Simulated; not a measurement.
# BaSi2 (P-3m1): coupling and resistivity by level of theory

Wanted: the spread of λ and resistivity of BaSi2 (P-3m1) over levels of theory. The first relaxation steps of the session are not shown, so no cell shown is the starting entry, unless a step says so.

Program: an electronic-structure code. Level of theory: DFT PBEsol, scalar-relativistic, plane waves, PAW, in the first sound run; inputs show where later runs differ. Results are calculated unless marked as measured.

## (1) The cell after earlier relaxation steps

It takes space group P-3m1 (No. 164, trigonal). Conventional cell: a = 4.032 Å, b = 4.032 Å, c = 5.213 Å, α = 90.00°, β = 90.00°, γ = 120.00°. Nearest to Ba lie 12 Si at 3.26 to 3.74 Å. Nearest to Si lie 3 Si at 2.41 Å and 6 Ba at 3.26 to 3.74 Å. Farther neighbours are not listed.

## (2) Relaxing tightly for phonons

Residual forces and stress shift phonon frequencies, so the cell is relaxed again, with tight thresholds and the mesh and smearing of this input. Earlier relaxation steps are not shown.

input.yaml

```yaml
crystal:
  lattice:
    - [4.0322253877, 0.0, 0.0]
    - [-2.0161126939, 3.4920096195, 0.0]
    - [0.0, 0.0, 5.2134449667]
  atoms:
    - { symbol: Ba, position: [0.0, 0.0, 0.0] }
    - { symbol: Si, position: [0.3333333333, 0.6666666667, 0.4390264266] }
    - { symbol: Si, position: [0.6666666667, 0.3333333333, 0.5609735734] }
kpoints:
  mp_grid: { grid: [9, 9, 6] }
hamiltonian:
  xc: pbesol
scf:
  occupations: { method: methfessel_paxton, width: 0.2 }
output:
  forces: true
  stress: true
  eigenvalues: true
relax:
  adjacent_minimum: "off"
  f_tol: 0.001
  max_steps: 60
  cell: { stress_tol: 0.01 }
```

Run with:

```bash
$ dft run input.yaml --threads 8 --pin off --max-ram 16384MiB --backend cpu --events-out ev --progress --plain --runs-dir out
```

Numbers of over 12 decimals in the logs are rounded to 6 here.

Output:

```text
[the first part of the log is left out]
  E_paw        = -6138.126962  (= ΣΔE_a)
  E_vpaw       = -41.651142  (= ΣTr[D̂ρ^β])
  E_aug_tail   = 0.000011  (compensation charges beyond the density's cutoff)
  E_ewald      = -862.004408
  E_core_change = 0.214554  (= ΣΔE_core)
  E_smearing   = -0.002491  (= −TS)
  E_closure    = 0.000000  (closes the sum)
  Σ components = -7106.894615   (vs F -7106.894615, Δ=0.00e0)
--- Forces (eV/Å), atoms counted from 1 ---
  atom   1  Ba     0.00000000     0.00000000     0.00000000
  atom   2  Si    -0.00000000    -0.00000000    -0.00029698
  atom   3  Si     0.00000000     0.00000000     0.00029698
  max |Σ_I F_I| component: 1.85e-17 eV/Å
--- Stress (GPa, compression-positive) ---
       -0.002455       0.000000       0.000000
        0.000000      -0.002455      -0.000000
        0.000000      -0.000000       0.001001
  P = ⅓ Tr σ = -0.0013 GPa (-0.013 kbar)
--- Band table (eV; the first three rows and the last of 62) ---
  k-point 0: bands = ["-18.5478", "-4.0984", "-3.3701", "-3.3701", "-2.0197", "6.2955", "7.1655", "7.1655", "7.9708", "9.3050", "11.0015", "11.0015", "12.5896"]
  k-point 1: bands = ["-18.5466", "-4.2842", "-3.3676", "-3.3676", "-1.6971", "5.6822", "7.2148", "7.2148", "8.5387", "9.3782", "10.5992", "10.5992", "12.1897"]
  k-point 2: bands = ["-18.5442", "-4.5665", "-3.3627", "-3.3627", "-1.1016", "4.7975", "7.3236", "7.3236", "9.2800", "9.7490", "10.0727", "10.0727", "11.5887"]
  k-point 61: bands = ["-18.4233", "-4.0924", "-4.0924", "-3.9336", "0.8228", "0.8228", "4.9839", "7.7309", "7.7309", "11.0436", "12.4009", "12.4009", "13.2318"]
--- Relaxed structure (2 steps of the walk, 2 accepted, 1 SCFs on fresh bases) ---
  F+E_penalty+E_count = -7106.89461505 eV   max|allowed force component| = 2.970e-4 eV/Å   (the final SCF, on the basis selected at the relaxed cell)
  cell:  # Å, volume = 73.4163 Å³
    - [4.032104, 2.8866630170406156e-11, 0]
    - [-2.016052, 3.491904, 0]
    - [0, 0, 5.214328]
  atoms:
    - { symbol: Ba, position: [0, 0, 0.0] }
    - { symbol: Si, position: [0.333333, 0.666667, 0.439031] }
    - { symbol: Si, position: [0.666667, 0.333333, 0.560969] }
```

Run time: 1.9 s. Hardware: 8 threads of Arm Neoverse V1, shared host; peak memory 0.45 GiB.

Little changed from the start: no atom moved by 0.005 Å and no cell edge by 0.1 %.

This step gave:

| Item | Value |
| --- | --- |
| pressure | -0.001303 GPa |
| volume per atom | 24.47 Å³ |
| metallic on mesh | yes |
| gap on the k-mesh | 0 eV |

The largest force is now 3.0e-4 eV/Å and the largest stress component 0.0025 GPa.

## (3) Relaxing tightly for phonons (LDA, PAW)

The cell is relaxed at this level, with tight thresholds.

This step: DFT LDA, scalar-relativistic, plane waves, PAW.

Changes to input.yaml since step 2:

```diff
@@ -12,3 +12,3 @@
 hamiltonian:
-  xc: pbesol
+  xc: lda
 scf:
```

Total energies of two functionals don't compare.

Output:

```text
[the first part of the log is left out]
  E_paw        = -6029.860047  (= ΣΔE_a)
  E_vpaw       = -44.251125  (= ΣTr[D̂ρ^β])
  E_aug_tail   = 0.000009  (compensation charges beyond the density's cutoff)
  E_ewald      = -868.894699
  E_core_change = 0.451177  (= ΣΔE_core)
  E_smearing   = -0.002326  (= −TS)
  E_closure    = 0.000000  (closes the sum)
  Σ components = -6998.242577   (vs F -6998.242577, Δ=0.00e0)
--- Forces (eV/Å), atoms counted from 1 ---
  atom   1  Ba     0.00000000     0.00000000     0.00000000
  atom   2  Si    -0.00000000    -0.00000000    -0.00009839
  atom   3  Si     0.00000000     0.00000000     0.00009839
  max |Σ_I F_I| component: 1.85e-17 eV/Å
--- Stress (GPa, compression-positive) ---
       -0.004866       0.000000       0.000000
        0.000000      -0.004866      -0.000000
        0.000000      -0.000000      -0.004978
  P = ⅓ Tr σ = -0.0049 GPa (-0.049 kbar)
--- Band table (eV; the first three rows and the last of 62) ---
[...]
--- Relaxed structure (6 steps of the walk, 6 accepted, 1 SCFs on fresh bases) ---
[...]
cell:  # Å, volume = 71.6886 Å³
    - [4.002854, 2.8657227785315014e-11, 1.2181213127553536e-18]
    - [-2.001427, 3.466573, 1.2181213127855732e-18]
    - [1.5749636531076611e-18, 2.7279170673469696e-18, 5.166304]
  atoms:
    - { symbol: Ba, position: [0, 0, 0] }
    - { symbol: Si, position: [0.333333, 0.666667, 0.439633] }
    - { symbol: Si, position: [0.666667, 0.333333, 0.560367] }
```

Wall time 3.9 s (8 threads); peak memory 0.45 GiB.

The steps of the relaxation:

| step | energy less that of the first step (eV) | largest force component (eV/Å) | pressure (GPa) | volume (Å³) |
| --- | --- | --- | --- | --- |
| 1 | 0.0000 | 0.0203 | -1.38 | 73.41 |
| 2 | -0.0067 | 0.0650 | 0.14 | 71.63 |
| 3 | -0.0073 | 0.0335 | -0.09 | 71.88 |
| 4 | -0.0077 | 0.0019 | 0.01 | 71.65 |
| 5 | -0.0077 | 0.0007 | 0.01 | 71.68 |
| 6 | -0.0077 | 0.0000 | 0.00 | 71.69 |
| 7 | -0.0075 | 0.0001 | 0.00 | 71.69 |

The log counts 1 steps on a newly chosen plane-wave basis, not all of them marked here; energy and pressure can jump at such steps.

| conventional cell, symmetrised | before | after | change |
| --- | --- | --- | --- |
| a (Å) | 4.032 | 4.003 | -0.7 % |
| b (Å) | 4.032 | 4.003 | -0.7 % |
| c (Å) | 5.213 | 5.166 | -0.9 % |
| volume (Å³/atom) | 24.47 | 23.90 | -2.3 % |

Final coordinates:

```xyz
3
Lattice="4.0029 0.0000 0.0000 -2.0014 3.4666 0.0000 0.0000 0.0000 5.1663" Properties=species:S:1:pos:R:3 pbc="T T T"
Ba    0.0000    0.0000    0.0000
Si    0.0000    2.3110    2.2713
Si    2.0014    1.1555    2.8950
```

This step gave:

```yaml
pressure: -0.004903 GPa
volume_per_atom: 23.90 Å³
```

The largest force is now 9.8e-5 eV/Å and the largest stress component 0.0050 GPa, small enough for phonons.

## (4) Resistivity: LDA at its own relaxed cell

The functional sets the lattice constant, the bands and the force constants.

input.yaml

```yaml
crystal:
  lattice:
    - [4.0028541123, 0.0, 0.0]
    - [-2.0014270562, 3.4665733489, 0.0]
    - [0.0, 0.0, 5.1663043366]
  atoms:
    - { symbol: Ba, position: [0.0, 0.0, 0.0] }
    - { symbol: Si, position: [0.3333333333, 0.6666666667, 0.4396328911] }
    - { symbol: Si, position: [0.6666666667, 0.3333333333, 0.5603671089] }
kpoints:
  mp_grid: { grid: [6, 6, 4] }
hamiltonian:
  xc: lda
scf:
  occupations: { method: methfessel_paxton, width: 0.2 }
output:
  eigenvalues: true
phonons:
  method: dfpt
  qmesh: [3, 3, 2]
  temperatures: { t_max: 1000, t_step: 50 }
  qpath:
    path:
      - [[0.0, 0.0, 0.0], [0.5, 0.0, 0.0], [0.33333333, 0.33333333, 0.0], [0.0, 0.0, 0.0], [0.0, 0.0, 0.5], [0.5, 0.0, 0.5], [0.33333333, 0.33333333, 0.5], [0.0, 0.0, 0.5]]
      - [[0.5, 0.0, 0.5], [0.5, 0.0, 0.0]]
      - [[0.33333333, 0.33333333, 0.5], [0.33333333, 0.33333333, 0.0]]
    npoints: 10
  electrical_resistivity:
    mesh: [12, 12, 8]
    temperatures: [20.0, 50.0, 80.0, 100.0, 150.0, 200.0, 273.0, 300.0, 400.0, 500.0, 600.0, 800.0]
  superconductivity: { mesh: [12, 12, 8], eliashberg_equations: false }
```

Output:

```text
Warning: phonons: the dynamical matrix that this run interpolates holds no multipole term above the dipole-dipole one, and a site of this crystal is no centre of inversion, so its interpolated transverse optical and acoustic branches and sound speeds can stay off near Gamma, and the density of states and the thermodynamics with them. What a run solves at a wave vector of phonons.qpoints, Gamma apart, where the deck admits one, is free of this, and under fd what a larger phonons.supercell samples
[...]
Crystal: 3 atoms, lattice volume = 71.689 Å³
Basis set: ecut = 420 eV, 1409 PW (Γ), exchange–correlation on 54×54×72 points (8 copies of the dense FFT grid, shifted against one another)
Bands: 13, of which v1, the nominal top of the filled ones, is band 9 counted from 1 (8 counted from 0)
Symmetry: 12 space group operations
k-points: 24 of 144
[...]
SCF iter   1: F=—  HF=-6998.273225 eV  |F-HF|=—  |Δ(HF+E_count)|=         —  Δρ=4.14e-3  dr2=1.09e-2  ethr=1.77e-3  ⟨swp⟩=6.1  Hψ=2048  notcnv=0
[...]
SCF iter   9: F=-6998.270490 eV  HF=-6998.270490 eV  |F-HF|=1.82e-12  |Δ(HF+E_count)|=  1.18e-11  S|Δr|=    0.00e0  Δρ=2.39e-8  dr2=4.39e-13  ethr=1.00e-12  ⟨swp⟩=5.9  Hψ=1435  notcnv=0
SCF 1 converged in 9 iterations: F = -6998.270490 eV  dr2 = 4.39e-13
[...]
iter 1 solved again at ethr=1.12e-7 eV; its pass at ethr=3.10e-3 eV (dr2=2.01e-5 eV) is discarded
SCF iter   1: F=—  HF=-6998.270491 eV  |F-HF|=—  |Δ(HF+E_count)|=         —  Δρ=1.69e-7  dr2=1.30e-11  ethr=1.12e-7  ⟨swp⟩=3.0  Hψ=3056  notcnv=0
eigensolver tolerance schedule: the retry pair's looser diagonalisation over-reported the residual by 1546791.67 of it (diagonalisation noise at an unbounded share of the residual, at the tolerance the schedule requests for it); recorded, not acted on — ethr = c·dr2/N_el stays at c = 1.0e-1
[...]
SCF iter   2: F=—  HF=-6998.270490 eV  |F-HF|=—  |Δ(HF+E_count)|=   8.00e-7  S|Δr|=    0.00e0  Δρ=1.01e-7  dr2=7.64e-12  ethr=1.00e-12  ⟨swp⟩=3.0  Hψ=1686  notcnv=0
SCF iter   3: F=-6998.270490 eV  HF=-6998.270490 eV  |F-HF|=0.00e0  |Δ(HF+E_count)|=  9.09e-13  S|Δr|=    0.00e0  Δρ=6.57e-8  dr2=1.85e-12  ethr=1.00e-12  ⟨swp⟩=1.0  Hψ=720  notcnv=0
SCF 2 converged in 3 iterations: F = -6998.270490 eV  dr2 = 1.85e-12
phonons: the bands overlap, so this run is a metal and interpolates without the dipole-dipole term. If the crystal is really an insulator or semiconductor, its LO-TO splitting is missing
NSCF: frozen V_eff on 24 k-points
WARN: eigensolver did not converge in 3 slots of this pass, the one above among them; of largest residual over every band (k=0): 1 band(s) unlocked (lowest unlocked band 12, counted from 0; max residual 1.47e-3 eV among the unlocked bands, 1.47e-3 eV over every band); of lowest unlocked band (k=0): band 12
[...]
DFPT response loops at q = (0, 0, 0) (fractional): preconditioner auto → Kerker (q_TF=auto, 2.167 Å⁻¹) (partly filled bands, converged f_vac=0.000); β = 1.00, the filter's whole step (`scf.mixing.beta` (0.50) is not read by the response loops under this deck's `scf.mixing.preconditioner`; to damp them name `kerker` or `kerker_dos`, under which they read `scf.mixing.beta`, and type it under 1.00, their step now; both keys bind the ground state too); Broyden in place of MSR1
[...]
SCF iter   1: F=—  HF=-6998.273225 eV  |F-HF|=—  |Δ(HF+E_count)|=         —  Δρ=4.14e-3  dr2=1.09e-2  ethr=1.77e-3  ⟨swp⟩=6.1  Hψ=2048  notcnv=0
[...]
SCF iter   9: F=-6998.270490 eV  HF=-6998.270490 eV  |F-HF|=1.82e-12  |Δ(HF+E_count)|=  1.18e-11  S|Δr|=    0.00e0  Δρ=2.40e-8  dr2=4.43e-13  ethr=1.00e-12  ⟨swp⟩=3.0  Hψ=775  notcnv=0
SCF 3 converged in 9 iterations: F = -6998.270490 eV  dr2 = 4.43e-13
[...]
SCF converged after 9 iterations
Stability not checked: this state was not tested for a lower state beside it, because cold or Methfessel-Paxton smearing, or corrected tetrahedra, fill the levels in a way that the test cannot read (fill_not_monotonic; see scf.lower_state_search)
Free energy (F): -6998.270490 eV
[...]
Internal energy: -6998.270249 eV  (E = F + TS)
E sigma→0 (E₀):  -6998.270430 eV
Entropy (-TS):   -0.000241 eV (-0.080 meV/atom)
Fermi energy:    9.116759 eV
[...]
--- Band table (eV; the first three rows and the last of 24) ---
  k-point 0: bands = [... 5 lower, 6.4991, 7.3008, 7.3008, 8.0793, 9.5070, 11.1908, 11.1908, 12.7338]
  k-point 1: bands = [... 5 lower, 5.3704, 7.4079, 7.4079, 9.1197, 9.6767, 10.4685, 10.4685, 11.9845]
  k-point 2: bands = [... 5 lower, 4.5253, 7.5319, 7.5319, 9.6684, 10.0095, 10.0095, 10.5797, 11.3113]
  k-point 23: bands = [... 5 lower, 0.9199, 5.1453, 7.9049, 7.9049, 11.2320, 12.5962, 12.5962, 13.4036]
--- Phonons (Γ-DFPT): 4 representative perturbations + reference (Σ response iterations 16) ---
  ASR residual: 2.104e-5 → 0.000e0 eV/Å²; symmetrization residual: 8.966e-8 eV/Å²
  ASR residual per site (eV/Å²): 2.10e-5 8.40e-6 8.40e-6
  Γ frequencies (cm⁻¹): 0.00 0.00 0.00 149.15 149.15 180.86 250.80 424.98 424.98
--- Phonons (arbitrary-q DFPT): 6 irreducible q on the 3×3×2 mesh ---
  q = [0.0000, 0.0000, 0.0000] (star 1, of the zone-centre solve; hermiticity 1.77e-8, symmetrization 1.30e-11): -0.00 -0.00 -0.00 149.15 149.15 180.86 250.80 424.98 424.98
  q = [0.0000, 0.0000, -0.5000] (star 1, 4 solved perturbations in 142 linear systems a pass and spin channel, the states on 47 of 144 k-point pairs; hermiticity 7.46e-7, symmetrization 3.73e-7): 84.92 84.92 93.51 130.03 130.03 176.73 213.91 426.52 426.52
  q = [0.0000, 0.3333, 0.0000] (star 6, 6 solved perturbations on 84 of 144 k-point pairs; hermiticity 1.68e-8, symmetrization 8.29e-11): 80.37 81.98 94.98 164.68 172.60 175.41 264.68 384.23 397.84
[...]
sum rule: each row above includes the acoustic sum rule's correction from the zone centre's row sums; it moved no ω² by more than (0.29 cm⁻¹)²
  mesh force constants: q→R imaginary residual 0.00e0; ASR residual 2.104e-5 → 0.000e0 eV/Å²; symmetrization residual 7.105e-15 eV/Å²
  interpolated dispersion: 93 rows × 9 modes
  density of states and harmonic sums: on the 18×18×12 q-mesh, interpolated from the force constants of a 3×3×2 supercell (no non-analytic term)
  largest difference from the sums on the solved wave vectors: F 4.19e-2 eV, S 5.62e-5 and C_V 1.43e-5 eV/K
  zero-point energy: 0.112808 eV/cell   skipped modes (ω ≤ 0): 3   left out of the sums: 8.57e-5 of the cell's modes: C_V's classical limit lies that fraction below 3 k_B per atom; for a crystal, a wire or a layer, F and S can be off by more, and a phonons.interpolated_qmesh denser along its periods is the remedy for the sampling
--- Electrical resistivity: potentials and phonons of a 3×3×2 supercell ---
  scattering by harmonic phonons alone, with no dipole-dipole term; scattering by other electrons, impurities, surfaces and spin disorder is left out, and so is spin–orbit coupling
  the resistivity is that of a variational response, whose dependence on the energy is improved iteratively
  at the Fermi level of each mesh (of a tensor a third of its trace):
           mesh   spin    states/(eV spin)  plasma energy (eV)         λ      λ_tr    ħω_log (meV)
        12×12×8                     0.4803              3.9024    0.3625    0.3681          20.174
          6×6×4                     0.3865              3.5021    0.2749    0.2745          20.380
  resistivity on the deck's mesh, µΩ·cm:
     T (K)       trace/3  mesh converged            xx            yy            zz    lowest order   relaxation time
     20.00     3.6894e-2              no     3.1968e-2     3.1968e-2     4.6746e-2       8.0377e-2         4.0603e-2
     50.00      1.1212e0              no     9.1539e-1     9.1539e-1      1.5329e0        1.4588e0          1.0839e0
     80.00      3.5958e0              no      2.9077e0      2.9077e0      4.9718e0        4.1112e0          3.4793e0
    100.00      5.6676e0              no      4.5737e0      4.5737e0      7.8553e0        6.2271e0          5.5135e0
    150.00      1.1378e1              no      9.1884e0      9.1884e0      1.5756e1        1.1946e1          1.1163e1
    200.00      1.7219e1              no      1.3932e1      1.3932e1      2.3793e1        1.7766e1          1.6958e1
    273.00      2.5522e1              no      2.0669e1      2.0669e1      3.5226e1        2.6083e1          2.5195e1
    300.00      2.8518e1              no      2.3093e1      2.3093e1      3.9366e1        2.9098e1          2.8167e1
    400.00      3.9390e1              no      3.1847e1      3.1847e1      5.4476e1        4.0055e1          3.8954e1
    500.00      4.9997e1              no      4.0320e1      4.0320e1      6.9352e1        5.0805e1          4.9485e1
    600.00      6.0450e1              no      4.8602e1      4.8602e1      8.4146e1        6.1452e1          5.9870e1
    800.00      8.1218e1              no      6.4850e1      6.4850e1      1.1395e2        8.2651e1          8.0531e1
  mean free path at 20 K (of a tensor a third of its trace): 8688 nm by what each carries, 6202 by the Fermi surface alone
[...]
Hall coefficient in a weak field at 100 K (a third of the trace): -1.176e-10 m³/C (as a tensor it moves by 30.3 % between the two finest meshes); by each state's relaxation time: -9.691e-11 m³/C; by a constant relaxation time: -1.926e-10 m³/C
[...]
the resistivity times a path that all electrons share, by the Fermi surface of the deck's mesh alone (a third of the trace): 2.266e-15 Ω·m²
  not converged in the mesh (λ; λ_tr; the resistivity at 20 K by 15.07 %; the resistivity at 50 K by 5.46 %; the resistivity at 80 K by 7.62 %; the resistivity at 100 K by 8.48 %; the resistivity at 150 K by 8.59 %; the resistivity at 200 K by 7.23 %; the resistivity at 273 K by 5.04 %; the resistivity at 300 K by 5.82 %; the resistivity at 400 K by 10.12 %; the resistivity at 500 K by 13.46 %; the resistivity at 600 [...]
  vibrations of 18 cells: unjudged by the run; compare a larger repeat
  the changes of the potential over all sites missed a rigid shift's by 0.00 % (the site terms' by 0.01 %)
  at the force constants' own smearing the fine mesh and the k-points of their solves give squared frequencies that differ by 33.9 % of the larger at the most, at (0, 0, 0)
--- Superconductivity: potentials and phonons of a 3×3×2 supercell ---
  pairing by harmonic phonons, in the closed forms alone; spin fluctuations are left out, and so is spin–orbit coupling
           mesh         λ    ħω_log (meV)  μ* declared at (meV)
        12×12×8    0.3625          20.174               26.180
          6×6×4    0.2749          20.380               26.375
  λ by the species' shares of the modes' patterns: Ba 0.1084, Si 0.2541
  transition temperature on the deck's mesh (K), isotropic and anisotropic, restricted to the Fermi surface (FSR) and over the full bandwidth (FBW), and the last with the density of states resolved in a narrower window:
        μ*   McMillan   Allen–Dynes      iso. FSR      iso. FBW    aniso. FSR    aniso. FBW  narrow window
      0.08      0.920         0.934             -             -             -             -              -
      0.10      0.533         0.540             -             -             -             -              -
      0.12      0.272         0.276             -             -             -             -              -
      0.13      0.183         0.185             -             -             -             -              -
      0.14      0.117         0.119             -             -             -             -              -
      0.16      0.039         0.040             -             -             -             -              -
      0.20      0.001         0.001             -             -             -             -              -
  not judged without the Eliashberg equations: between neighbouring meshes, the two finest first, λ moves by 24.16 %
  vibrations of 18 cells: unjudged by the run; compare a larger repeat
[...]
```

Elapsed: 6.9 min, on 8 threads; peak memory 5.1 GiB.

Numbers from this step:

* zero point energy: 0.1128 eV/cell
* share of imaginary modes in the plain interpolation between solved wavevectors: 0
* highest frequency, solved or plainly interpolated: 426.5 cm⁻¹
* Debye temperature (second moment): 433 K
* resistivity at 300 K: 28.52 μΩ cm, mean of the axes
* coupling constant λ: 0.3625
* density of states at the Fermi level: 0.4803 states/eV a spin and cell
* log mean phonon energy ħω_log: 20.17 meV
* transport coupling constant λ_tr: 0.3557, 0.3557, 0.3929 (xx, yy, zz)
* Drude plasma energy: 4.152, 4.152, 3.347 eV (xx, yy, zz)
* resistivity times mean free path: 20.55, 20.55, 26.86 × 10⁻¹⁶ Ω m² (xx, yy, zz)
* second-moment phonon energy ħω₂: 26.18 meV

(Continued in part 2 of 4.)

[Logs are printed without paths, hosts, clocks, repeated set-up lines and the standing remarks that a program may print on its own settings, such as how far it seeks lower states.]

[Hosts, paths, dates, database ids (printed as entryN), source tags and the programs' standing remarks are cut or masked in the printed files.]
